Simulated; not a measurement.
## How settings change the result for ZrRu/ZrZn superlattice along [110] (96 atoms)

Aim: see how far forces, energy and pressure of ZrRu/ZrZn superlattice along [110] (96 atoms) move when the settings change, and what each change costs. A setting counts as converged where the r.m.s. difference of forces stays under 1 % of the r.m.s. force.

Calculated with an electronic-structure code; Kohn-Sham DFT, PBE, PAW (set soft_2), plane waves.

### Step 1. The structure

The cell holds 96 atoms: 48 Zr, 40 Ru and 8 Zn. Cell: a = 6.589 Å, b = 9.318 Å, c = 27.559 Å, α = 90.0°, β = 90.0°, γ = 90.0°. It derives from ZrRu and ZrZn. CsCl-type lattice with in-plane constant 3.2945 Å; 5 periods of ZrRu and 1 of ZrZn along [110], 2 x 2 in-plane cells; the two parts stretched along z by 0.9787 and 1.0215; no plane holds both Ru and Zn; every coordinate displaced by a Gaussian of 0.03 Å. Regions: ZrRu, 80 atoms (40 Zr and 40 Ru); ZrZn, 16 atoms (8 Zn and 8 Zr).

What the set-up can't give: The host structure and its lattice constant were typed by rule, without a check against the phase diagram.

### Step 2. Plane-wave single point

The first run fixes the reference, at a cutoff of 420 eV.

The input, input.yaml:

```yaml
crystal:
  lattice:
    - [6.589, 0.0, 0.0]
    - [0.0, 9.31825, 0.0]
    - [0.0, 0.0, 27.55874]
  atoms:
    - { symbol: Zr, position: [0.99692, 8.0e-05, 0.99982] }
    - { symbol: Ru, position: [0.25563, 0.00058, 0.08199] }
    - { symbol: Zr, position: [0.49377, 0.99799, 0.99925] }
    - { symbol: Ru, position: [0.75536, 0.00373, 0.0827] }
    - { symbol: Zr, position: [0.00168, 0.49473, 0.99989] }
    - { symbol: Ru, position: [0.24956, 0.49804, 0.08241] }
    - { symbol: Zr, position: [0.49644, 0.50353, 0.99832] }
    - { symbol: Ru, position: [0.74579, 0.50041, 0.08208] }
    - { symbol: Zr, position: [0.0066, 0.24996, 0.08246] }
    - { symbol: Ru, position: [0.24927, 0.24974, 0.16569] }
    - { symbol: Zr, position: [0.49112, 0.25166, 0.08274] }
    - { symbol: Ru, position: [0.75388, 0.25521, 0.16598] }
    - { symbol: Zr, position: [0.00123, 0.00519, 0.1659] }
    - { symbol: Ru, position: [0.25247, 0.00387, 0.24819] }
    - { symbol: Zr, position: [0.50048, 0.99598, 0.16516] }
    - { symbol: Ru, position: [0.74874, 0.00173, 0.24787] }
    - { symbol: Zr, position: [0.00053, 0.75165, 0.08449] }
    - { symbol: Ru, position: [0.24181, 0.74644, 0.16564] }
    - { symbol: Zr, position: [0.4979, 0.75125, 0.08303] }
    - { symbol: Ru, position: [0.7561, 0.75078, 0.16543] }
    - { symbol: Zr, position: [0.00152, 0.50026, 0.1649] }
    - { symbol: Ru, position: [0.24996, 0.50042, 0.24886] }
    - { symbol: Zr, position: [0.4992, 0.49972, 0.16641] }
    - { symbol: Ru, position: [0.7489, 0.49491, 0.24932] }
    - { symbol: Zr, position: [0.0074, 0.25491, 0.24807] }
    - { symbol: Ru, position: [0.2468, 0.25098, 0.33] }
    - { symbol: Zr, position: [0.50343, 0.24917, 0.24787] }
    - { symbol: Ru, position: [0.75166, 0.24845, 0.33106] }
    - { symbol: Zr, position: [0.99778, 0.99665, 0.32941] }
    - { symbol: Ru, position: [0.25261, 0.99733, 0.41476] }
    - { symbol: Zr, position: [0.50868, 0.00122, 0.3323] }
    - { symbol: Ru, position: [0.75159, 0.00093, 0.41328] }
    - { symbol: Zr, position: [0.00647, 0.7477, 0.24993] }
    - { symbol: Ru, position: [0.2554, 0.75034, 0.3316] }
    - { symbol: Zr, position: [0.49401, 0.75136, 0.24989] }
    - { symbol: Ru, position: [0.74207, 0.7508, 0.32995] }
    - { symbol: Zr, position: [0.00292, 0.50412, 0.33197] }
    - { symbol: Ru, position: [0.25363, 0.50159, 0.41415] }
    - { symbol: Zr, position: [0.49962, 0.4949, 0.33115] }
    - { symbol: Ru, position: [0.74745, 0.49925, 0.41418] }
    - { symbol: Zr, position: [0.00184, 0.24743, 0.41435] }
    - { symbol: Ru, position: [0.26205, 0.24767, 0.49603] }
    - { symbol: Zr, position: [0.49174, 0.24722, 0.41514] }
    - { symbol: Ru, position: [0.75397, 0.25293, 0.49654] }
    - { symbol: Zr, position: [0.00666, 0.00069, 0.49639] }
    - { symbol: Ru, position: [0.24335, 0.99625, 0.57866] }
    - { symbol: Zr, position: [0.50367, 0.99766, 0.49555] }
    - { symbol: Ru, position: [0.74647, 0.9944, 0.57808] }
    - { symbol: Zr, position: [0.00218, 0.74636, 0.41303] }
    - { symbol: Ru, position: [0.259, 0.7514, 0.4961] }
    - { symbol: Zr, position: [0.51202, 0.75436, 0.41457] }
    - { symbol: Ru, position: [0.75357, 0.75164, 0.4977] }
    - { symbol: Zr, position: [0.00136, 0.49863, 0.4962] }
    - { symbol: Ru, position: [0.24847, 0.50194, 0.57979] }
    - { symbol: Zr, position: [0.49721, 0.49048, 0.49979] }
    - { symbol: Ru, position: [0.75772, 0.5008, 0.57898] }
    - { symbol: Zr, position: [0.00331, 0.25314, 0.58049] }
    - { symbol: Ru, position: [0.24715, 0.2483, 0.66086] }
    - { symbol: Zr, position: [0.49929, 0.24868, 0.58183] }
    - { symbol: Ru, position: [0.75267, 0.25663, 0.66222] }
    - { symbol: Zr, position: [0.99762, 0.00079, 0.66213] }
    - { symbol: Ru, position: [0.24509, 0.00275, 0.74458] }
    - { symbol: Zr, position: [0.4931, 0.99703, 0.66341] }
    - { symbol: Ru, position: [0.75612, 0.00224, 0.74564] }
    - { symbol: Zr, position: [0.99647, 0.74793, 0.579] }
    - { symbol: Ru, position: [0.25102, 0.74536, 0.66] }
    - { symbol: Zr, position: [0.49828, 0.75104, 0.57901] }
    - { symbol: Ru, position: [0.74881, 0.74483, 0.66146] }
    - { symbol: Zr, position: [0.99743, 0.49923, 0.661] }
    - { symbol: Ru, position: [0.24368, 0.50565, 0.7451] }
    - { symbol: Zr, position: [0.4988, 0.50191, 0.66234] }
    - { symbol: Ru, position: [0.75033, 0.50205, 0.74572] }
    - { symbol: Zr, position: [0.99009, 0.24564, 0.74383] }
    - { symbol: Zn, position: [0.25691, 0.25645, 0.82647] }
    - { symbol: Zr, position: [0.50394, 0.24687, 0.74439] }
    - { symbol: Zn, position: [0.75165, 0.25341, 0.82668] }
    - { symbol: Zr, position: [0.00087, 0.00253, 0.82827] }
    - { symbol: Zn, position: [0.24789, 0.99779, 0.91316] }
    [... 12 atom lines left out ...]
    - { symbol: Zr, position: [0.50362, 0.25321, 0.91356] }
    - { symbol: Ru, position: [0.76275, 0.2494, 0.99955] }
    - { symbol: Zr, position: [0.00105, 0.75689, 0.91569] }
    - { symbol: Ru, position: [0.25536, 0.7493, 0.00084] }
    - { symbol: Zr, position: [0.49925, 0.75081, 0.91425] }
    - { symbol: Ru, position: [0.75157, 0.74891, 0.99923] }
kpoints:
  mp_grid: { grid: [3, 2, 1] }
hamiltonian:
  xc: pbe
scf:
  occupations: { method: fermi_dirac, width: 0.1 }
output:
  forces: true
  stress: true
  populations: true
  dos:
    method: { smearing: { sigma: 0.08 } }
    de: 0.1
    projected:
      site_lists:
        Ru: [Ru]
        Zn: [Zn]
        Zr: [Zr]
        ZrRu: [0, 1, 2, 3, 4, 5, 6, 7, 8, 9, 10, 11, 12, 13, 14, 15, 16, 17, 18, 19, 20, 21, 22, 23, 24, 25, 26, 27, 28, 29, 30, 31, 32, 33, 34, 35, 36, 37, 38, 39, 40, 41, 42, 43, 44, 45, 46, 47, 48, 49, 50, 51, 52, 53, 54, 55, 56, 57, 58, 59, 60, 61, 62, 63, 64, 65, 66, 67, 68, 69, 70, 71, 72, 74, 80, 82, 89, 91, 93, 95]
        ZrZn: [73, 75, 76, 77, 78, 79, 81, 83, 84, 85, 86, 87, 88, 90, 92, 94]
  eigenvalues: true
  write_density: true
  write_potential: true
  volumetric_format: npy
  elf: true
```

On the command line:

```sh
> dft run input.yaml --threads 8 --pin off --max-ram 15872MiB --backend cpu --events-out ev --progress --plain --runs-dir out
```

Numbers of over 12 decimals in the logs are rounded to 6 here.

Output:

```text
Engine: dft, x86_64-unknown-linux-gnu
Pseudopotentials: kind: paw
Pseudopotential: Zr, paw, valence charge 12, recommended cutoff 420 eV (normal), Zr.paw
Pseudopotential: Ru, paw, valence charge 16, recommended cutoff 420 eV (normal), Ru.paw
Pseudopotential: Zn, paw, valence charge 12, recommended cutoff 420 eV (normal), Zn.paw
[... 5 lines on functional and potentials left out ...]
Crystal: 96 atoms, lattice volume = 1692.050 Å³
Basis set: ecut = 420 eV, 33009 PW (Γ), exchange–correlation on 90×128×384 points (8 copies of the dense FFT grid, shifted against one another)
Bands: 788, of which v1, the nominal top of the filled ones, is band 656 counted from 1 (655 counted from 0)
Symmetry: 1 space group operations
Space group: P1 (ITA 1), of the structure as read, at distance tolerance 1.2e-4 Å
k-points: 4 of 6 (time reversal used)
[... 7 lines on functional and potentials left out ...]
Initial density: superposition of atomic densities (neutral atoms: chi_scale 0, normalization atom), corrected by the library's trained network
Initial wavefunctions: pseudopotential atomic-orbital guess
Functional: x = pbe(κ = 0.804, μ = 0.219515), c = pbe(β = 0.066725)
SCF iter   1: F=—  HF=-462578.781197 eV  |F-HF|=—  |Δ(HF+E_count)|=         —  Δρ=3.76e-3  dr2=1.15e0  ethr=1.77e-3  ⟨swp⟩=5.2  Hψ=10383  notcnv=0
preconditioner: auto → Kerker (q_TF=auto, 2.615 Å⁻¹)  [metal: Δε(μ)=0.007 eV  Ē_g=4.617 eV  σ=0.100 eV  W_gap=0.02  n_scr=508 (ndim 8)  ℏωp=22.3 eV  f_vac=0.000  D(μ)=39.66/eV (n_scr^D=248)]
SCF iter   2: F=—  HF=-462578.754370 eV  |F-HF|=—  |Δ(HF+E_count)|=   2.68e-2  Δρ=1.78e-3  dr2=4.74e-1  ethr=8.79e-5  ⟨swp⟩=1.0  Hψ=3628  notcnv=0
SCF iter   3: F=—  HF=-462578.742065 eV  |F-HF|=—  |Δ(HF+E_count)|=   1.23e-2  Δρ=9.30e-4  dr2=7.97e-2  ethr=3.61e-5  ⟨swp⟩=2.0  Hψ=3315  notcnv=0
SCF iter   4: F=—  HF=-462578.737072 eV  |F-HF|=—  |Δ(HF+E_count)|=   4.99e-3  Δρ=4.25e-4  dr2=2.11e-2  ethr=6.08e-6  ⟨swp⟩=2.0  Hψ=3379  notcnv=0
SCF iter   5: F=—  HF=-462578.736049 eV  |F-HF|=—  |Δ(HF+E_count)|=   1.02e-3  Δρ=1.37e-4  dr2=1.80e-3  ethr=1.61e-6  ⟨swp⟩=2.0  Hψ=3315  notcnv=0
SCF iter   6: F=—  HF=-462578.735980 eV  |F-HF|=—  |Δ(HF+E_count)|=   6.99e-5  Δρ=3.82e-5  dr2=2.19e-4  ethr=1.37e-7  ⟨swp⟩=1.2  Hψ=3153  notcnv=0
SCF iter   7: F=—  HF=-462578.735997 eV  |F-HF|=—  |Δ(HF+E_count)|=   1.74e-5  Δρ=1.41e-5  dr2=1.63e-5  ethr=1.67e-8  ⟨swp⟩=1.0  Hψ=3152  notcnv=0
SCF iter   8: F=—  HF=-462578.739723 eV  |F-HF|=—  |Δ(HF+E_count)|=   3.73e-3  Δρ=7.58e-6  dr2=3.04e-6  ethr=1.24e-9  ⟨swp⟩=2.5  Hψ=4991  notcnv=0
SCF iter   9: F=—  HF=-462578.739723 eV  |F-HF|=—  |Δ(HF+E_count)|=   1.62e-7  Δρ=5.47e-6  dr2=1.05e-6  ethr=2.32e-10  ⟨swp⟩=2.0  Hψ=5749  notcnv=0
SCF iter  10: F=—  HF=-462578.739723 eV  |F-HF|=—  |Δ(HF+E_count)|=   1.79e-7  Δρ=1.37e-6  dr2=2.25e-7  ethr=7.98e-11  ⟨swp⟩=2.0  Hψ=4315  notcnv=0
SCF iter  11: F=-462578.739723 eV  HF=-462578.739723 eV  |F-HF|=7.10e-9  |Δ(HF+E_count)|=   6.05e-9  Δρ=3.03e-7  dr2=7.89e-9  ethr=7.62e-12  ⟨swp⟩=10.2  Hψ=18063  notcnv=0
SCF 1 converged in 11 iterations: F = -462578.739723 eV  dr2 = 7.89e-9
  greatest PAW one-centre occupation: 0.999 electrons in one spin orbital (limit 2), on the Ru atom at site 63 (counted from 0), in its partial waves of l = 0
SCF converged after 11 iterations
Free energy (F): -462578.739723 eV
Harris-Foulkes:  -462578.739723 eV  (|F-HF|=7.10e-9)
Internal energy: -462577.382418 eV  (E = F + TS)
E sigma→0 (E₀):  -462578.061071 eV
Entropy (-TS):   -1.357304 eV (-14.139 meV/atom)
Fermi energy:    17.688872 eV
--- Per-component energies (eV) ---
  E_band       = -7264.074467
  E_kinetic    = 37719.456019
  E_local      = -108280.459723  (includes V_loc(G=0)·N_el)
  E_nonlocal   = 22420.383928
  E_hartree    = 37972.636517
  E_xc         = -16533.301442
  E_vxc        = -19217.152668  (∫ρ·V_xc dr)
  E_paw        = -294812.240297  (= ΣΔE_a)
  E_vpaw       = -15851.576014  (= ΣTr[D̂ρ^β])
  E_aug_tail   = -0.009002  (compensation charges beyond the density's cutoff)
  E_ewald      = -141063.848419
  E_smearing   = -1.357304  (= −TS)
  E_closure    = 0.000000  (closes the sum)
  Σ components = -462578.739723   (vs F -462578.739723, Δ=0.00e0)
--- Forces (eV/Å), atoms counted from 1 ---
  atom   1  Zr     0.09444177    -0.10550077     0.15468999
  atom   2  Ru    -0.31533060    -0.07166730     0.30115173
  atom   3  Zr     0.55366649     0.22129716     0.02743773
  atom   4  Ru    -0.29564669    -0.21897082     0.06113920
  atom   5  Zr    -0.16974450     0.48807483     0.12543261
  atom   6  Ru     0.03257894     0.22187240     0.10716882
  atom   7  Zr     0.38525787    -0.28065431     0.43571877
  atom   8  Ru     0.20568863    -0.01707342     0.15226758
  atom   9  Zr    -0.75567305     0.02949712    -0.05252311
  atom  10  Ru     0.21941542     0.08422512    -0.06543503
  atom  11  Zr     0.98541481    -0.06159115    -0.25149814
  atom  12  Ru    -0.22323805    -0.38289618    -0.21083106
  atom  13  Zr    -0.11072589    -0.34980847     0.03075441
  atom  14  Ru    -0.06037991    -0.30624993     0.04122395
[...]
atom  95  Zr     0.28077201    -0.02750015     0.16940162
  atom  96  Ru    -0.07469288     0.04688241    -0.09899222
  max |Σ_I F_I| component: 1.13e-4 eV/Å
--- Stress (GPa, compression-positive) ---
       -0.526953       0.004146       0.028836
        0.004146       0.419020       0.010167
        0.028836       0.010167       2.130986
  P = ⅓ Tr σ = 0.6744 GPa (6.744 kbar)
--- Band table (eV) ---
  k-point 0: bands = ["-54.9430", "-54.8898", "-54.8898", "-54.8862", [... 772 levels ...], "19.7596", "19.7828", "19.7924", "19.8266", "19.8357", "19.8453", "19.8705", "19.8960", "19.9009", "19.9099", "19.9312", "19.9345"]
[...]
--- Löwdin populations: 96 sites ---
  site symbol       q [e]
     0     Zr     11.9043
     1     Ru     16.1318
     2     Zr     11.8943
[...]
95     Ru     16.1748
  spilling = 0.007516 (of n_electrons = 1312.000000)
```

Wall time 1.8 min (8 threads of AMD EPYC 9R45, shared host); peak memory 10 GiB.

The program notes that it cut back its work space to fit the memory limit.

Numbers from this run:

```
free energy                             : -462578.7397 eV
free energy per atom                    : -4818.5285 eV/atom
SCF cycles                              : 11
pressure                                : 0.6744 GPa
r.m.s. force component                  : 0.3258 eV/Å
longest force                           : 1.27 eV/Å
Fermi energy                            : 17.69 eV
levels partly filled by over 2 per cent : 86
spilling of the projection              : 0.007516
```

The r.m.s. force component of 0.33 eV/Å and the pressure of 0.67 GPa set the scale for the differences below.

### Step 3. Support functions medium

The cell is solved in localised support functions. The level medium gives here a grid of 30×48×144 points and a radius of 3.93 Å.

This step: Kohn-Sham DFT, PBE, PAW (set soft_2), localised support functions (medium).

input.yaml, the sections that differ from step 2:

```yaml
scf:
  occupations: { method: fermi_dirac, width: 0.1 }
  eigensolver: { kind: { support_functions: { accuracy: medium } } }
  mixing: { beta: 0.2 }
  max_iter: 150
output:
  forces: true
  stress: true
# crystal, kpoints, hamiltonian: as in step 2
```

Output:

```text
Warning: scf.eigensolver.kind.support_functions: disabling space-group detection — the functions' gradient is summed over unrotated k-points, so no spatial operation reduces the k-mesh or symmetrises the density; time reversal is kept, so that k and −k are solved as one point where they differ and the mesh holds both, and exact exchange and, on two spinor components, a DFT+U term hold to it where the run has them: [...]
settings of this run that can trade accuracy for cost: scf.eigensolver.kind.support_functions [...]
[...]
Crystal: 96 atoms, lattice volume = 1692.050 Å³
Basis set: ecut = 420 eV, 33009 PW (Γ), exchange–correlation on 90×128×384 points (8 copies of the dense FFT grid, shifted against one another)
Bands: 788, of which v1, the nominal top of the filled ones, is band 656 counted from 1 (655 counted from 0)
Symmetry: 1 space group operations
k-points: 4 of 6 (time reversal used)
[...]
Eigensolver: Support functions (medium, 30×48×144 points, laid for a spacing of at most 0.228497 Å, radius 3.927833 Å, 3 species' potentials softened for the grid, 2 wholly corrected for its errors in the mean over positions, 3 with the egg-box correction, energy correction by stochastic trace)
[...]
SCF iter   1: F=—  HF=-462771.565491 eV  |F-HF|=—  |Δ(HF+E_count)|=         —  Δρ=2.60e-1  dr2=2.91e3  ethr=1.00e-1
[...]
SCF iter  18: F=—  HF=-462578.780700 eV  |F-HF|=—  |Δ(HF+E_count)|=   3.38e-3  Δρ=8.70e-6  dr2=2.00e-6  ethr=2.17e-10  κ⁻¹=1.3e-5(r=7)
SCF iter  19: F=-462578.783776 eV  HF=-462578.783776 eV  |F-HF|=5.24e-7  |Δ(HF+E_count)|=   3.08e-3  Δρ=7.33e-6  dr2=9.88e-7  ethr=1.53e-10
SCF 1 converged in 19 iterations: F = -462578.879362 eV  dr2 = 9.88e-7
[...]
SCF converged after 19 iterations
Stability not checked: this state was not tested for a lower state beside it, because the mixer in use, unlike msr1, does not test its closes by its own steps (another_mixer; see scf.mixing.algorithm and scf.lower_state_search)
Free energy (F): -462578.879362 eV
[...]
Internal energy: -462577.524886 eV  (E = F + TS)
E sigma→0 (E₀):  -462578.202124 eV
Entropy (-TS):   -1.354477 eV (-14.109 meV/atom)
Fermi energy:    17.689282 eV
[...]
Σ components = -462578.879362   (vs F -462578.879362, Δ=0.00e0)
--- Forces (eV/Å), atoms counted from 1 ---
  atom   1  Zr     0.09455696    -0.10413020     0.15673611
  atom   2  Ru    -0.31516718    -0.07152874     0.30036829
  atom   3  Zr     0.55304954     0.22119896     0.02824819
  atom   4  Ru    -0.29545171    -0.21954347     0.06066371
[...]
atom  96  Ru    -0.07590776     0.04657102    -0.10127497
  max |Σ_I F_I| component: 1.12e-2 eV/Å
--- Stress (GPa, compression-positive) ---
       -0.503101       0.004411       0.028532
        0.004411       0.429806       0.010200
        0.028532       0.010200       2.143367
  P = ⅓ Tr σ = 0.6900 GPa (6.900 kbar)
--- Band table (eV) ---
[...]
guard bands above this table: 74 of the run's 788 bands (output.publish_guard_bands: true publishes all)
[...]
```

It took 2 min on 8 threads; peak memory 4.8 GiB; 15 min of CPU time.

The program notes that the band table was not solved further than the SCF left it and it switched symmetry off.

Keys that differ from the reference: support_functions.accuracy = "medium", scf.max_iter = 150 and scf.mixing.beta = 0.2.

Forces differ from the reference by 0.84 meV/Å r.m.s., 0.26 % of their size, well within a tolerance of 1 %; the energy by -1.5 meV/atom.

### Step 4. Functional revPBE

This functional strengthens the gradient correction of exchange, which tends to weaken binding against PBE.

This step: Kohn-Sham DFT, revPBE, PAW (set soft_2), plane waves.

input.yaml, the sections that differ from step 3:

```yaml
hamiltonian:
  xc: revpbe
scf:
  occupations: { method: fermi_dirac, width: 0.1 }
output:
  forces: true
  stress: true
  populations: true
  dos:
    method: { smearing: { sigma: 0.1 } }
    de: 0.1
    projected:
      site_lists:
        Ru: [Ru]
        Zn: [Zn]
        Zr: [Zr]
        ZrRu: [0, 1, 2, 3, 4, 5, 6, 7, 8, 9, 10, 11, 12, 13, 14, 15, 16, 17, 18, 19, 20, 21, 22, 23, 24, 25, 26, 27, 28, 29, 30, 31, 32, 33, 34, 35, 36, 37, 38, 39, 40, 41, 42, 43, 44, 45, 46, 47, 48, 49, 50, 51, 52, 53, 54, 55, 56, 57, 58, 59, 60, 61, 62, 63, 64, 65, 66, 67, 68, 69, 70, 71, 72, 74, 80, 82, 89, 91, 93, 95]
        ZrZn: [73, 75, 76, 77, 78, 79, 81, 83, 84, 85, 86, 87, 88, 90, 92, 94]
  eigenvalues: true
# crystal, kpoints: as in step 3
```

Output:

```text
[...]
Crystal: 96 atoms, lattice volume = 1692.050 Å³
Basis set: ecut = 420 eV, 33009 PW (Γ), exchange–correlation on 90×128×384 points (8 copies of the dense FFT grid, shifted against one another)
Bands: 788, of which v1, the nominal top of the filled ones, is band 656 counted from 1 (655 counted from 0)
Symmetry: 1 space group operations
[...]
k-points: 4 of 6 (time reversal used)
[...]
SCF iter   1: F=—  HF=-463050.123415 eV  |F-HF|=—  |Δ(HF+E_count)|=         —  Δρ=5.24e-3  dr2=1.54e0  ethr=1.77e-3  ⟨swp⟩=5.5  Hψ=10369  notcnv=0
[...]
SCF iter  10: F=—  HF=-463050.044197 eV  |F-HF|=—  |Δ(HF+E_count)|=   1.16e-7  Δρ=1.50e-6  dr2=3.07e-7  ethr=1.37e-10  ⟨swp⟩=2.0  Hψ=3372  notcnv=0
SCF iter  11: F=-463050.044197 eV  HF=-463050.044197 eV  |F-HF|=1.22e-8  |Δ(HF+E_count)|=   6.75e-9  Δρ=3.46e-7  dr2=1.33e-8  ethr=7.62e-12  ⟨swp⟩=4.2  Hψ=8596  notcnv=0
SCF 1 converged in 11 iterations: F = -463050.044197 eV  dr2 = 1.33e-8
[...]
SCF converged after 11 iterations
Free energy (F): -463050.044197 eV
[...]
Internal energy: -463048.693020 eV  (E = F + TS)
E sigma→0 (E₀):  -463049.368608 eV
Entropy (-TS):   -1.351178 eV (-14.075 meV/atom)
Fermi energy:    17.755858 eV
[...]
Σ components = -463050.044197   (vs F -463050.044197, Δ=0.00e0)
--- Forces (eV/Å), atoms counted from 1 ---
  atom   1  Zr     0.09729174    -0.11032801     0.14344524
  atom   2  Ru    -0.32013885    -0.07366812     0.30496003
  atom   3  Zr     0.56358929     0.22529182     0.01350459
  atom   4  Ru    -0.30104673    -0.22042391     0.06064553
[...]
atom  96  Ru    -0.07395826     0.04705847    -0.10201546
  max |Σ_I F_I| component: 1.25e-4 eV/Å
--- Stress (GPa, compression-positive) ---
        1.726719       0.004253       0.029146
        0.004253       2.660449       0.009758
        0.029146       0.009758       4.411448
  P = ⅓ Tr σ = 2.9329 GPa (29.329 kbar)
--- Band table (eV) ---
[...]
--- Löwdin populations: 96 sites ---
  site symbol       q [e]
     0     Zr     11.9030
     1     Ru     16.1338
     2     Zr     11.8928
[...]
95     Ru     16.1769
  spilling = 0.007540 (of n_electrons = 1312.000000)
```

Wall time 98 s (8 threads); peak memory 10 GiB.

Forces differ from the reference by 5.8 meV/Å r.m.s., 1.8 % of their size; the pressure by +2.3 GPa.

[end of part 1 of 3]

[Logs are printed without paths, hosts, clocks, repeated set-up lines and the standing remarks that a program may print on its own settings, such as how far it seeks lower states.]

[Hosts, paths, dates, database ids (printed as entryN), source tags and the programs' standing remarks are cut or masked in the printed files.]
